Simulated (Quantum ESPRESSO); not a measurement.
# GeS: valence-band photoemission, part 10 of 13

What would valence photoemission of GeS look like, and what sets its shape?

From the literature, measured:
- Band energy, separation of the valence valley along Gamma-Y from the VBM (magnitude, approximate): 0.5 eV (ARPES, 27 eV photons; freshly cleaved single crystal; 93 K; read off the ARPES map at a single photon energy (27 eV); out-of-plane dispersion shifts the bands). “Unraveling electronic structure of GeS through ARPES and its correlation with anisotropic optical and transport behavior”, 2024, arxiv:2405.14817.

Quantum ESPRESSO 7.5; DFT, PBE, plane waves, ultrasoft GBRV pseudopotentials, scalar-relativistic (the session's first sound run).

So far, gap on the k-mesh (eV): step 2 (the base run: self-consistent run) 1.13; step 6 (with spin–orbit coupling: self-consistent run) 1.12; step 8 (a coarser DOS mesh: self-consistent run) 1.13.

**11. Other settings: self-consistent run: ecutwfc = 60 and diagonalization = "cg"**

This step: DFT, PBE, plane waves, ultrasoft GBRV pseudopotentials, scalar-relativistic; changed: ecutwfc = 60, diagonalization = "cg" (Quantum ESPRESSO 7.5).

Some settings are changed to see whether the read-outs move.

The input, scf.in:

```
&control
  calculation = 'scf'
  prefix = 'pes'
  outdir = './tmp'
  pseudo_dir = './pp'
  tprnfor = .true.
  tstress = .true.
/
&system
  ibrav = 0
  nat = 8
  ntyp = 2
  ecutwfc = 60.0
  ecutrho = 300.0
  occupations = 'smearing'
  nbnd = 60
  smearing = 'fd'
  degauss = 0.00147
/
&electrons
  conv_thr = 4.8e-08
  mixing_beta = 0.5
  electron_maxstep = 120
  diagonalization = 'cg'
/
ATOMIC_SPECIES
Ge 72.6300 ge_pbe_v1.4.uspp.F.UPF
S 32.0600 s_pbe_v1.4.uspp.F.UPF
CELL_PARAMETERS angstrom
 10.481000000 0.000000000 0.000000000
 0.000000000 3.646000000 0.000000000
 0.000000000 0.000000000 4.299000000
ATOMIC_POSITIONS crystal
Ge 0.877900000 0.750000000 0.872300000
Ge 0.622100000 0.250000000 0.372300000
Ge 0.377900000 0.750000000 0.627700000
Ge 0.122100000 0.250000000 0.127700000
S 0.150500000 0.750000000 0.497700000
S 0.349500000 0.250000000 0.997700000
S 0.650500000 0.750000000 0.002300000
S 0.849500000 0.250000000 0.502300000
K_POINTS automatic
4 6 6 0 0 0
```

Started as:

```bash
$ OMP_NUM_THREADS=1 mpirun -n 4 pw.x -nk 4 -in scf.in > scf.out
```

The program printed:

```text
[banner, memory and clock lines left out]
Program PWSCF v.7.5 starts

          URL

     Message from routine setup:
     using ibrav=0 with symmetry is DISCOURAGED, use correct ibrav instead

     G-vector sticks info

     bravais-lattice index     =            0
     lattice parameter (alat)  =      19.8062  a.u.
     unit-cell volume          =    1108.6218 (a.u.)^3
     number of atoms/cell      =            8
     number of atomic types    =            2
     number of electrons       =        80.00
     number of Kohn-Sham states=           60
     kinetic-energy cutoff     =      60.0000  Ry
     charge density cutoff     =     300.0000  Ry
     scf convergence threshold =      4.8E-08
     mixing beta               =       0.5000
     number of iterations used =            8  plain     mixing
     Exchange-correlation=  SLA  PW   PBX  PBC
                           (   1   4   3   4   0   0   0)

     celldm(1)=  19.806220  celldm(2)=   0.000000  celldm(3)=   0.000000
     celldm(4)=   0.000000  celldm(5)=   0.000000  celldm(6)=   0.000000

     crystal axes: (cart. coord. in units of alat)
               a(1) = (   1.000000   0.000000   0.000000 )
               a(2) = (   0.000000   0.347868   0.000000 )
               a(3) = (   0.000000   0.000000   0.410171 )

     reciprocal axes: (cart. coord. in units 2 pi/alat)
               b(1) = (  1.000000  0.000000  0.000000 )
               b(2) = (  0.000000  2.874657  0.000000 )
               b(3) = (  0.000000  0.000000  2.438009 )

     PseudoPot. # 1 for Ge read from file:
     ./pp/ge_pbe_v1.4.uspp.F.UPF
     Pseudo is Ultrasoft + core correction, Zval = 14.0
     Generated by new atomic code, or converted to UPF format
     Using radial grid of  873 points,  6 beta functions with:
                l(1) =   0
                l(2) =   0
                l(3) =   1
                l(4) =   1
                l(5) =   2
                l(6) =   2
     Q(r) pseudized with  8 coefficients,  rinner =    1.400   1.400   1.400
                                                       1.400   1.400

     PseudoPot. # 2 for S  read from file:
     ./pp/s_pbe_v1.4.uspp.F.UPF
     Pseudo is Ultrasoft + core correction, Zval =  6.0
     Generated by new atomic code, or converted to UPF format
     Using radial grid of  907 points,  6 beta functions with:
                l(1) =   0
                l(2) =   0
                l(3) =   1
                l(4) =   1
                l(5) =   2
                l(6) =   2
     Q(r) pseudized with  8 coefficients,  rinner =    1.300   1.300   1.300
                                                       1.300   1.300

     atomic species   valence    mass     pseudopotential
     Ge               14.00    72.63000     Ge( 1.00)
     S                 6.00    32.06000     S ( 1.00)

      8 Sym. Ops., with inversion, found ( 6 have fractional translation)

   Cartesian axes

     site n.     atom                  positions (alat units)
         1        Ge     tau(   1) = (   0.8779000   0.2609007   0.3577920  )
         2        Ge     tau(   2) = (   0.6221000   0.0869669   0.1527066  )
         3        Ge     tau(   3) = (   0.3779000   0.2609007   0.2574642  )
         4        Ge     tau(   4) = (   0.1221000   0.0869669   0.0523788  )
         5        S      tau(   5) = (   0.1505000   0.2609007   0.2041420  )
         6        S      tau(   6) = (   0.3495000   0.0869669   0.4092274  )
         7        S      tau(   7) = (   0.6505000   0.2609007   0.0009434  )
         8        S      tau(   8) = (   0.8495000   0.0869669   0.2060288  )

     number of k points=    48  Fermi-Dirac smearing, width (Ry)=  0.0015
                       cart. coord. in units 2pi/alat
        k(    1) = (   0.0000000   0.0000000   0.0000000), wk =   0.0138889
        k(    2) = (   0.0000000   0.0000000   0.4063348), wk =   0.0277778
        k(    3) = (   0.0000000   0.0000000   0.8126696), wk =   0.0277778
        k(    4) = (   0.0000000   0.0000000  -1.2190044), wk =   0.0138889
        k(    5) = (   0.0000000   0.4791095   0.0000000), wk =   0.0277778
        k(    6) = (   0.0000000   0.4791095   0.4063348), wk =   0.0555556
        k(    7) = (   0.0000000   0.4791095   0.8126696), wk =   0.0555556
        k(    8) = (   0.0000000   0.4791095  -1.2190044), wk =   0.0277778
        k(    9) = (   0.0000000   0.9582191   0.0000000), wk =   0.0277778
        k(   10) = (   0.0000000   0.9582191   0.4063348), wk =   0.0555556
        k(   11) = (   0.0000000   0.9582191   0.8126696), wk =   0.0555556
        k(   12) = (   0.0000000   0.9582191  -1.2190044), wk =   0.0277778
        k(   13) = (   0.0000000  -1.4373286   0.0000000), wk =   0.0138889
        k(   14) = (   0.0000000  -1.4373286   0.4063348), wk =   0.0277778
        k(   15) = (   0.0000000  -1.4373286   0.8126696), wk =   0.0277778
        k(   16) = (   0.0000000  -1.4373286  -1.2190044), wk =   0.0138889
[...]
k(   41) = (  -0.5000000   0.9582191   0.0000000), wk =   0.0277778
        k(   42) = (  -0.5000000   0.9582191   0.4063348), wk =   0.0555556
        k(   43) = (  -0.5000000   0.9582191   0.8126696), wk =   0.0555556
        k(   44) = (  -0.5000000   0.9582191  -1.2190044), wk =   0.0277778
        k(   45) = (  -0.5000000  -1.4373286   0.0000000), wk =   0.0138889
        k(   46) = (  -0.5000000  -1.4373286   0.4063348), wk =   0.0277778
        k(   47) = (  -0.5000000  -1.4373286   0.8126696), wk =   0.0277778
        k(   48) = (  -0.5000000  -1.4373286  -1.2190044), wk =   0.0138889

     Dense  grid:    97261 G-vectors     FFT dimensions: ( 120,  40,  48)

     Smooth grid:    69533 G-vectors     FFT dimensions: ( 100,  36,  48)

     Check: negative core charge=   -0.000001

     Initial potential from superposition of free atoms

     starting charge      79.9964, renormalised to      80.0000
     Starting wfcs are   52 randomized atomic wfcs +    8 random wfcs

     per-process dynamical memory:   172.5 Mb

     Self-consistent Calculation

     iteration #  1     ecut=    60.00 Ry     beta= 0.50
     CG style diagonalization
     ethr =  1.00E-02,  avg # of iterations =  3.4

     Threshold (ethr) on eigenvalues was too large:
     Diagonalizing with lowered threshold

     CG style diagonalization
     ethr =  2.94E-04,  avg # of iterations =  2.9

     total energy              =    -951.08459956 Ry
     estimated scf accuracy    <       0.23019029 Ry

     iteration #  2     ecut=    60.00 Ry     beta= 0.50
     CG style diagonalization
     ethr =  2.88E-04,  avg # of iterations =  3.4

[...]
-16.8588 -16.8582 -16.8555 -16.8530 -16.8524 -16.8519 -16.8379 -16.8353
   -16.8345 -16.8343 -16.8308 -16.8303  -6.9804  -6.6053  -5.5210  -4.9483
    -0.9592  -0.0274   1.1279   1.7280   2.4057   3.8248   4.1500   4.4696
     4.5161   4.5859   5.3163   5.8024   5.9230   6.1977   7.0937   7.3954
     8.7710   9.8867  10.3046  10.3709  10.4805  10.9302  11.4317  11.9031
    12.3154  13.0247  13.4369  13.6772  14.7902  14.8434  15.3476  15.6275
    15.7036  16.0768  17.1141  17.2377

          k = 0.0000 0.0000 0.8127 (  8736 PWs)   bands (ev):

   -16.8947 -16.8909 -16.8904 -16.8874 -16.8853 -16.8841 -16.8827 -16.8815
   -16.8566 -16.8556 -16.8547 -16.8533 -16.8527 -16.8522 -16.8371 -16.8350
[...]
16.0679  16.2274  17.3149  17.6539

          k = 0.0000 0.0000-1.2190 (  8728 PWs)   bands (ev):

[...]
16.8431  16.8433  16.9535  16.9538

          k = 0.0000 0.4791 0.0000 (  8677 PWs)   bands (ev):

[...]
14.9996  16.4419  17.0608  17.2335

          k = 0.0000 0.4791 0.4063 (  8719 PWs)   bands (ev):

[...]
15.5580  16.8151  16.8298  17.0422

          k = 0.0000 0.4791 0.8127 (  8728 PWs)   bands (ev):

[...]
16.2917  16.7218  16.8134  17.7474

          k = 0.0000 0.4791-1.2190 (  8720 PWs)   bands (ev):

[...]
17.0264  17.0264  17.3824  17.3826

          k = 0.0000 0.9582 0.0000 (  8691 PWs)   bands (ev):

[...]
16.5697  16.8811  16.9953  17.1757

          k = 0.0000 0.9582 0.4063 (  8707 PWs)   bands (ev):

[...]
16.1376  16.4778  17.3125  17.5273

          k = 0.0000 0.9582 0.8127 (  8697 PWs)   bands (ev):

[...]
17.0727  17.3160  17.5617  17.6374

          k = 0.0000 0.9582-1.2190 (  8708 PWs)   bands (ev):

[...]
17.7439  17.7443  18.2438  18.2443

          k = 0.0000-1.4373 0.0000 (  8640 PWs)   bands (ev):

[...]
17.5522  17.5522  18.2880  18.2881

          k = 0.0000-1.4373 0.4063 (  8686 PWs)   bands (ev):

[...]
17.4600  17.4601  18.3780  18.3780

          k = 0.0000-1.4373 0.8127 (  8680 PWs)   bands (ev):

[...]
17.5502  17.5503  18.6897  18.6899

          k = 0.0000-1.4373-1.2190 (  8672 PWs)   bands (ev):

[...]
17.2228  17.2228  17.7831  17.7832

          k = 0.2500 0.0000 0.0000 (  8693 PWs)   bands (ev):

[...]
k = 0.2500 0.0000 0.4063 (  8694 PWs)   bands (ev):

[...]
k = 0.2500 0.0000 0.8127 (  8727 PWs)   bands (ev):

[...]
k = 0.2500 0.0000-1.2190 (  8730 PWs)   bands (ev):

[...]
k = 0.2500 0.4791 0.0000 (  8672 PWs)   bands (ev):

[...]
k = 0.2500 0.4791 0.4063 (  8708 PWs)   bands (ev):

[...]
k = 0.2500 0.4791 0.8127 (  8730 PWs)   bands (ev):

[...]
k = 0.2500 0.4791-1.2190 (  8726 PWs)   bands (ev):

[...]
k = 0.2500 0.9582 0.0000 (  8689 PWs)   bands (ev):

[...]
k = 0.2500 0.9582 0.4063 (  8693 PWs)   bands (ev):

[...]
k = 0.2500 0.9582 0.8127 (  8696 PWs)   bands (ev):

[...]
k = 0.2500 0.9582-1.2190 (  8708 PWs)   bands (ev):

[...]
k = 0.2500-1.4373 0.0000 (  8664 PWs)   bands (ev):

[...]
k = 0.2500-1.4373 0.4063 (  8668 PWs)   bands (ev):

[...]
k = 0.2500-1.4373 0.8127 (  8666 PWs)   bands (ev):

[...]
k = 0.2500-1.4373-1.2190 (  8668 PWs)   bands (ev):

[...]
k =-0.5000 0.0000 0.0000 (  8712 PWs)   bands (ev):

[...]
k =-0.5000 0.0000 0.4063 (  8710 PWs)   bands (ev):

[...]
k =-0.5000 0.0000 0.8127 (  8732 PWs)   bands (ev):

[...]
k =-0.5000 0.0000-1.2190 (  8724 PWs)   bands (ev):

[...]
k =-0.5000 0.4791 0.0000 (  8682 PWs)   bands (ev):

[...]
k =-0.5000 0.4791 0.4063 (  8710 PWs)   bands (ev):

[...]
k =-0.5000 0.4791 0.8127 (  8724 PWs)   bands (ev):

[...]
k =-0.5000 0.4791-1.2190 (  8732 PWs)   bands (ev):

[...]
k =-0.5000 0.9582 0.0000 (  8678 PWs)   bands (ev):

[...]
16.6545  16.6547  17.5414  17.5427

          k =-0.5000 0.9582 0.4063 (  8684 PWs)   bands (ev):

[...]
16.6102  16.6102  16.9878  16.9880

          k =-0.5000 0.9582 0.8127 (  8702 PWs)   bands (ev):

[...]
16.8081  16.8082  17.4728  17.4731

          k =-0.5000 0.9582-1.2190 (  8688 PWs)   bands (ev):

[...]
17.0107  17.0108  18.0057  18.0062

          k =-0.5000-1.4373 0.0000 (  8664 PWs)   bands (ev):

[...]
17.6565  17.6566  17.6567  17.6570

          k =-0.5000-1.4373 0.4063 (  8656 PWs)   bands (ev):

[...]
18.1971  18.1972  18.1973  18.1974

          k =-0.5000-1.4373 0.8127 (  8656 PWs)   bands (ev):

[...]
13.5366  13.5366  13.5366  13.5366  15.4848  15.4848  15.4848  15.4849
    17.4792  17.4793  17.4793  17.4793

          k =-0.5000-1.4373-1.2190 (  8680 PWs)   bands (ev):

   -16.8941 -16.8941 -16.8941 -16.8941 -16.8776 -16.8776 -16.8776 -16.8776
   -16.8575 -16.8575 -16.8575 -16.8575 -16.8473 -16.8473 -16.8473 -16.8473
   -16.8270 -16.8270 -16.8270 -16.8270  -5.0866  -5.0866  -5.0866  -5.0866
    -0.5175  -0.5175  -0.5175  -0.5175   2.7465   2.7465   2.7465   2.7465
     3.3415   3.3415   3.3415   3.3415   6.0697   6.0697   6.0697   6.0697
    10.3469  10.3469  10.3469  10.3469  12.3816  12.3816  12.3816  12.3816
    14.5940  14.5940  14.5940  14.5940  15.3965  15.3965  15.3965  15.3965
    17.1091  17.1091  17.1091  17.1092

     the Fermi energy is     8.2063 ev

!    total energy              =    -951.14848889 Ry
     estimated scf accuracy    <       0.00000002 Ry
     smearing contrib. (-TS)   =      -0.00000000 Ry
     internal energy E=F+TS    =    -951.14848889 Ry

     The total energy is F=E-TS. E is the sum of the following terms:
     one-electron contribution =    -548.74508173 Ry
     hartree contribution      =     338.44243268 Ry
     xc contribution           =    -266.77395838 Ry
     ewald contribution        =    -474.07188147 Ry

     convergence has been achieved in   8 iterations

     Forces acting on atoms (cartesian axes, Ry/au):

     atom    1 type  1   force =     0.00412212    0.00000000    0.00458825
     atom    2 type  1   force =    -0.00412212   -0.00000000    0.00458825
     atom    3 type  1   force =     0.00412212    0.00000000   -0.00458825
     atom    4 type  1   force =    -0.00412212   -0.00000000   -0.00458825
     atom    5 type  2   force =    -0.00226770    0.00000000    0.00457921
     atom    6 type  2   force =     0.00226770    0.00000000    0.00457921
     atom    7 type  2   force =    -0.00226770    0.00000000   -0.00457921
     atom    8 type  2   force =     0.00226770    0.00000000   -0.00457921

     Total force =     0.016019     Total SCF correction =     0.000180

     Computing stress (Cartesian axis) and pressure

          total   stress  (Ry/bohr**3)                   (kbar)     P=       23.73
   0.00014681   0.00000000   0.00000000           21.60        0.00        0.00
   0.00000000   0.00017466   0.00000000            0.00       25.69        0.00
   0.00000000   0.00000000   0.00016248            0.00        0.00       23.90

     XML data file, charge density, pseudopotentials, collected wavefunctions

                                        0.00s GPU  (   17830 calls)
```

Wall time 4.3 min (4 MPI ranks of Arm Neoverse V1, shared host).

This step gave:

* free energy: -12941.0345 eV
* Fermi energy: 8.206 eV
* pressure: 2.373 GPa

Against step 2 (now cutoff 816.3 eV, other density grid and other solver), the free energy moves by -3.3 meV an atom and the gap on the k-mesh stays at 1.13 eV.

(Continued in part 11 of 13.)

[Logs are printed without paths, hosts, clocks, repeated set-up lines and the standing remarks that a program may print on its own settings, such as how far it seeks lower states.]

[Hosts, paths, dates, database ids (printed as entryN), source tags and the programs' standing remarks are cut or masked in the printed files.]

[Maps of the electrostatic potential energy from the unnamed code leave out the sawtooth potential of an applied field or a dipole correction, so their vacuum need not be flat; work functions include it.]

[Peak lists hold at most the 14 tallest peaks of each spectrum; further lines can be left out.]
